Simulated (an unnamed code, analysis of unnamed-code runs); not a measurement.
# Moving an added hole between O sites in Li5SbO5 (C2/m), part 2 of 2

Aim: the energy barrier that a trapped hole meets when it moves from one O atom to another one nearby in Li5SbO5 (C2/m). The model is a cell of 88 host atoms.

unnamed code; plane-wave PAW DFT, PBEsol+U; relaxation of all atoms of a supercell at fixed charge in a uniform background; PAW set soft_1.

So far. Step 4 (The hole on the second site): The largest changes of the moments are 0.81 μB on O76, 0.01 μB on O52 and 0.01 μB on O30. The largest part sits on the chosen site. Step 5 (Points on the line between the two structures): Under PBEsol+U (7 eV) at the zone centre alone, the highest filled state is spin down, spread over 3 of 88 atoms, and the lowest empty one, 1.42 eV above it, is spin down, spread over 2 of 88 atoms.

## (5) Points on the line between the two structures (continued)

Valence density in the ac plane at fractional y = 0.576, through the centre, with atoms of O within 0.45 Å of it. It is the smooth field of the valence electrons, not physical close to the nuclei.

Ten steps, logarithmic in the rise over the least value, from '_' (0.0 e/Å³) to '@' (6.5 e/Å³), each cell a mean:
```
++**##**++::..__..::--++####**++####++--..____..--==**####
**@@@@%%++::..__..::----====++%%@@@@##==..__....::--======
##@@@@##==::....::::::::::--**%%@@%%++--......::::::::::==
++**++==--==--..::::::....::==++**==--====::::::::::....--
::::::::==++::........__..::::::::..::++==::........__..::
....::::::..____________::==::..::::::::..__________..==--
::==****==::..__________..::..--++**++--::__________..::::
++%%@@@@**--..______........--**@@@@%%++::______........::
**@@@@%%++::......::::::..::++##@@@@##==::....::::::..::--
++##**++--::::::::----::----++**##**==::::::::::--::::--==
++==--::..----..::::----++##**++==--::::--::::::::--==****
**==----::::......::--++%%%%##==----::::......::::==##%%%%
++**##**++::..__..::--++####++++**##**--..__....--==**##**
**@@@@%%++::..__..::----==--++##@@@@##==..__..::::--======
##@@@@##==::....::::::::::--++%%@@%%**--......::::::::::==
++**++----==--..::::::....::==++**++----==::::::::......--
::::::..==++--........____..::::::....--==::......____..::
....::::::::..__________::--....::::::::..__________..====
::==****++--..__________......--++****==::__________..::::
++%%@@@@**--..____..........--**@@@@%%++::______........::
**@@@@%%**--......::::::..::==##@@@@##==::....::::::..::--
++****++--::::::::----::::--==******==::..::::::--::::--==
++==--::..----::::::----++**++==--::....--::::::::--==****
**==----::::......::--++%%%%##==------::........::==##%%%%
```
Columns run along a (10.5 Å), rows up along c (11.6 Å). Atoms in or near the plane, at fractional coordinates: O at (0.07, 0.41), O at (0.08, 0.16), O at (0.07, 0.91), O at (0.07, 0.66), O at (0.57, 0.41), O at (0.58, 0.16), O at (0.57, 0.91), O at (0.58, 0.65).

Electrostatic potential energy in the ac plane at fractional y = 0.576, through the centre, with atoms of O within 0.45 Å of it. With pseudopotentials it is smooth inside the atoms' cores, unlike the true potential.

Ten even steps from '_' (-33 eV) to '@' (10 eV), each cell a mean:
```
++**++**@@@@@@@@@@%%**::__..--**++++%%@@@@@@@@@@%%==..__..
++____::%%@@@@@@@@@@%%**==****::____++@@@@@@@@@@%%##++++**
++....++@@@@@@@@@@@@@@%%%%@@##::..--%%@@%%@@@@@@@@@@@@@@@@
@@##%%@@##++**%%@@@@@@@@@@@@@@%%##@@%%**++##@@@@@@@@@@@@@@
@@@@@@%%**++##@@@@@@@@@@%%%%%%@@@@@@##++++%%@@@@@@@@@@%%%%
%%@@@@@@%%%%@@@@@@@@@@%%**++##@@@@@@%%%%%%@@@@@@@@@@##++**
@@@@####@@@@@@@@@@@@@@%%####%%@@%%##%%@@@@@@@@@@@@%%####%%
%%--__..**@@@@@@@@@@@@@@@@@@@@**..__--%%@@@@@@@@@@@@@@@@@@
**..__::%%@@@@@@@@@@@@@@@@@@%%--____++@@@@@@@@@@@@@@@@@@@@
**++++%%@@%%##%%@@@@@@%%##****++==**@@%%####%%@@@@@@%%####
--**%%@@%%****%%@@@@%%++::..::++%%@@%%##**##%%@@@@##==::..
::**%%@@@@%%%%@@@@%%**::______==##%%%%%%%%%%@@@@%%++..____
++**++**@@@@@@@@@@%%**::__..--**++==##@@@@@@@@@@%%==..__..
++____::%%@@@@@@@@@@%%**++****--____--%%@@@@@@@@%%##++++**
==....++@@%%%%@@@@@@@@%%%%%%##::__..**%%%%%%@@@@@@@@%%@@@@
%%##%%@@##++**%%@@@@@@@@@@@@%%##**%%%%##**##@@@@@@@@@@@@@@
%%@@@@%%**++**@@@@@@@@@@%%%%%%@@@@@@%%****%%@@@@@@@@@@%%%%
%%@@@@@@%%%%@@@@@@@@@@%%****%%@@@@@@@@@@@@@@@@@@@@@@##++++
@@@@####@@@@@@@@@@@@@@%%##%%@@@@%%**##@@@@@@@@@@@@@@%%**##
%%--__..**@@@@@@@@@@@@@@@@@@@@##::__--%%@@@@@@@@@@@@@@@@@@
**..__::%%@@@@@@@@@@@@@@@@@@@@==__..++@@@@@@@@@@@@@@@@@@@@
**++**%%@@%%##%%@@@@@@@@%%######**##@@@@%%%%@@@@@@@@%%####
--**%%@@%%##**%%@@@@@@**--::--**%%@@@@%%**##%%@@@@%%==::..
::**%%@@@@%%%%@@@@@@##--____..++%%@@@@%%%%%%@@@@%%++..____
```
Columns run along a (10.5 Å; values clipped at the 3rd and 97th percentile), rows up along c (11.6 Å). Atoms in or near the plane, at fractional coordinates: O at (0.07, 0.41), O at (0.08, 0.16), O at (0.07, 0.91), O at (0.07, 0.66), O at (0.57, 0.41), O at (0.58, 0.16), O at (0.57, 0.91), O at (0.58, 0.65).

Free energies from the first end:

| started from | fraction | energy (eV) | moment change on O73 (μB) | on O76 (μB) |
| --- | --- | --- | --- | --- |
| first site | 0 | 0.000 | 0.78 | 0.00 |
| first site | 0.125 | 0.043 | 0.78 | 0.00 |
| first site | 0.25 | 0.173 | 0.78 | 0.00 |
| first site | 0.375 | 0.388 | 0.77 | 0.00 |
| first site | 0.5 | 0.686 | 0.76 | 0.00 |
| first site | 0.625 | 1.065 | 0.75 | 0.01 |
| second site | 0.875 | -0.379 | 0.00 | 0.81 |
| second site | 0.75 | -0.246 | 0.00 | 0.80 |
| second site | 0.625 | -0.028 | 0.00 | 0.79 |
| second site | 0.5 | 0.275 | 0.00 | 0.78 |
| second site | 0.375 | 0.661 | 0.00 | 0.77 |
| shared | 0.5 | 0.275 | 0.00 | 0.78 |
| second site | 1 | -0.424 | 0.00 | 0.81 |

## (6) What came out

| Property | Result |
| --- | --- |
| barrier forward | 0.51 eV |
| barrier backward | 0.93 eV |
| distance of the two sites without the carrier | 3.04 Å |
| carrier at the midpoint | on one site |

**Reading.** On this line the hole must cross about 0.51 eV to hop 3.04 Å; the second site lies 0.42 eV lower, and the way back costs 0.93 eV. The top lies between computed points: the barrier is read where straight lines through the two branches cross, near a fraction of 0.42. At the midpoint the lowest state found keeps the carrier on one site, so the two localised curves cross in a cusp. This suggests weak coupling and a hop slower than the barrier alone implies, though U itself penalises the shared state. The start with the carrier shared fell onto one site. With an assumed attempt frequency of 1e13 per second the rate at 300 K would be 3e+04 per second for this barrier, if every crossing succeeded. A straight line need not be the lowest path, so the true barrier at this U can be lower, or higher if the ends can still break their symmetry. A shorter hop, 2.73 Å to O9, was not computed. No run compares the localised hole with one spread in the band, so its binding is unknown and the barrier may exceed it. The program's search for lower electronic states was switched off in all runs, so that each state is followed; none is shown to be the lowest at its structure. No image-charge correction is applied; it nearly cancels along the line while the charge stays localised. What this leaves open: sampling at the zone centre alone can move energies of charged and open-shell states by tenths of an eV or more in cells of this size; the images are only 8.1 Å apart; gap and trapping depend on the U chosen (O p 7.0 eV); spin–orbit coupling, which can matter with heavy atoms, is left out.

Measured cost of this study's runs, whether or not they are used above (unnamed code, Li5SbO5, cutoff 420 eV), on shared hosts:

| run | level | atoms | charge | k-mesh | hardware | runs | wall time |
| --- | --- | --- | --- | --- | --- | --- | --- |
| cell relaxation | PBEsol | 11 | 0 | 8×8×5 | 10 threads of AMD EPYC 7R13 (Zen 3) | 1 | 11 s |
| relaxation of atoms | PBEsol+U | 88 | 0 | 1×1×1 | 8 threads of Arm Neoverse V2 | 1 | 16 s |
| relaxation of atoms | PBEsol+U, spin-polarised | 88 | +1 | 1×1×1 | 8 threads of Arm Neoverse V2 | 2 | 58 to 67 s each |
| SCF, from a saved state | PBEsol+U, spin-polarised | 88 | +1 | 1×1×1 | 8 threads of Arm Neoverse V2 | 10 | 12 to 13 s each |
| SCF | PBEsol+U, spin-polarised | 88 | +1 | 1×1×1 | 8 threads of Arm Neoverse V2 | 1 | 13 s |

Each time is that of one step. Some steps read the files of earlier runs, which need not all be listed here.

[Logs are printed without paths, hosts, clocks, repeated set-up lines and the standing remarks that a program may print on its own settings, such as how far it seeks lower states.]

[Hosts, paths, dates, database ids (printed as entryN), source tags and the programs' standing remarks are cut or masked in the printed files.]
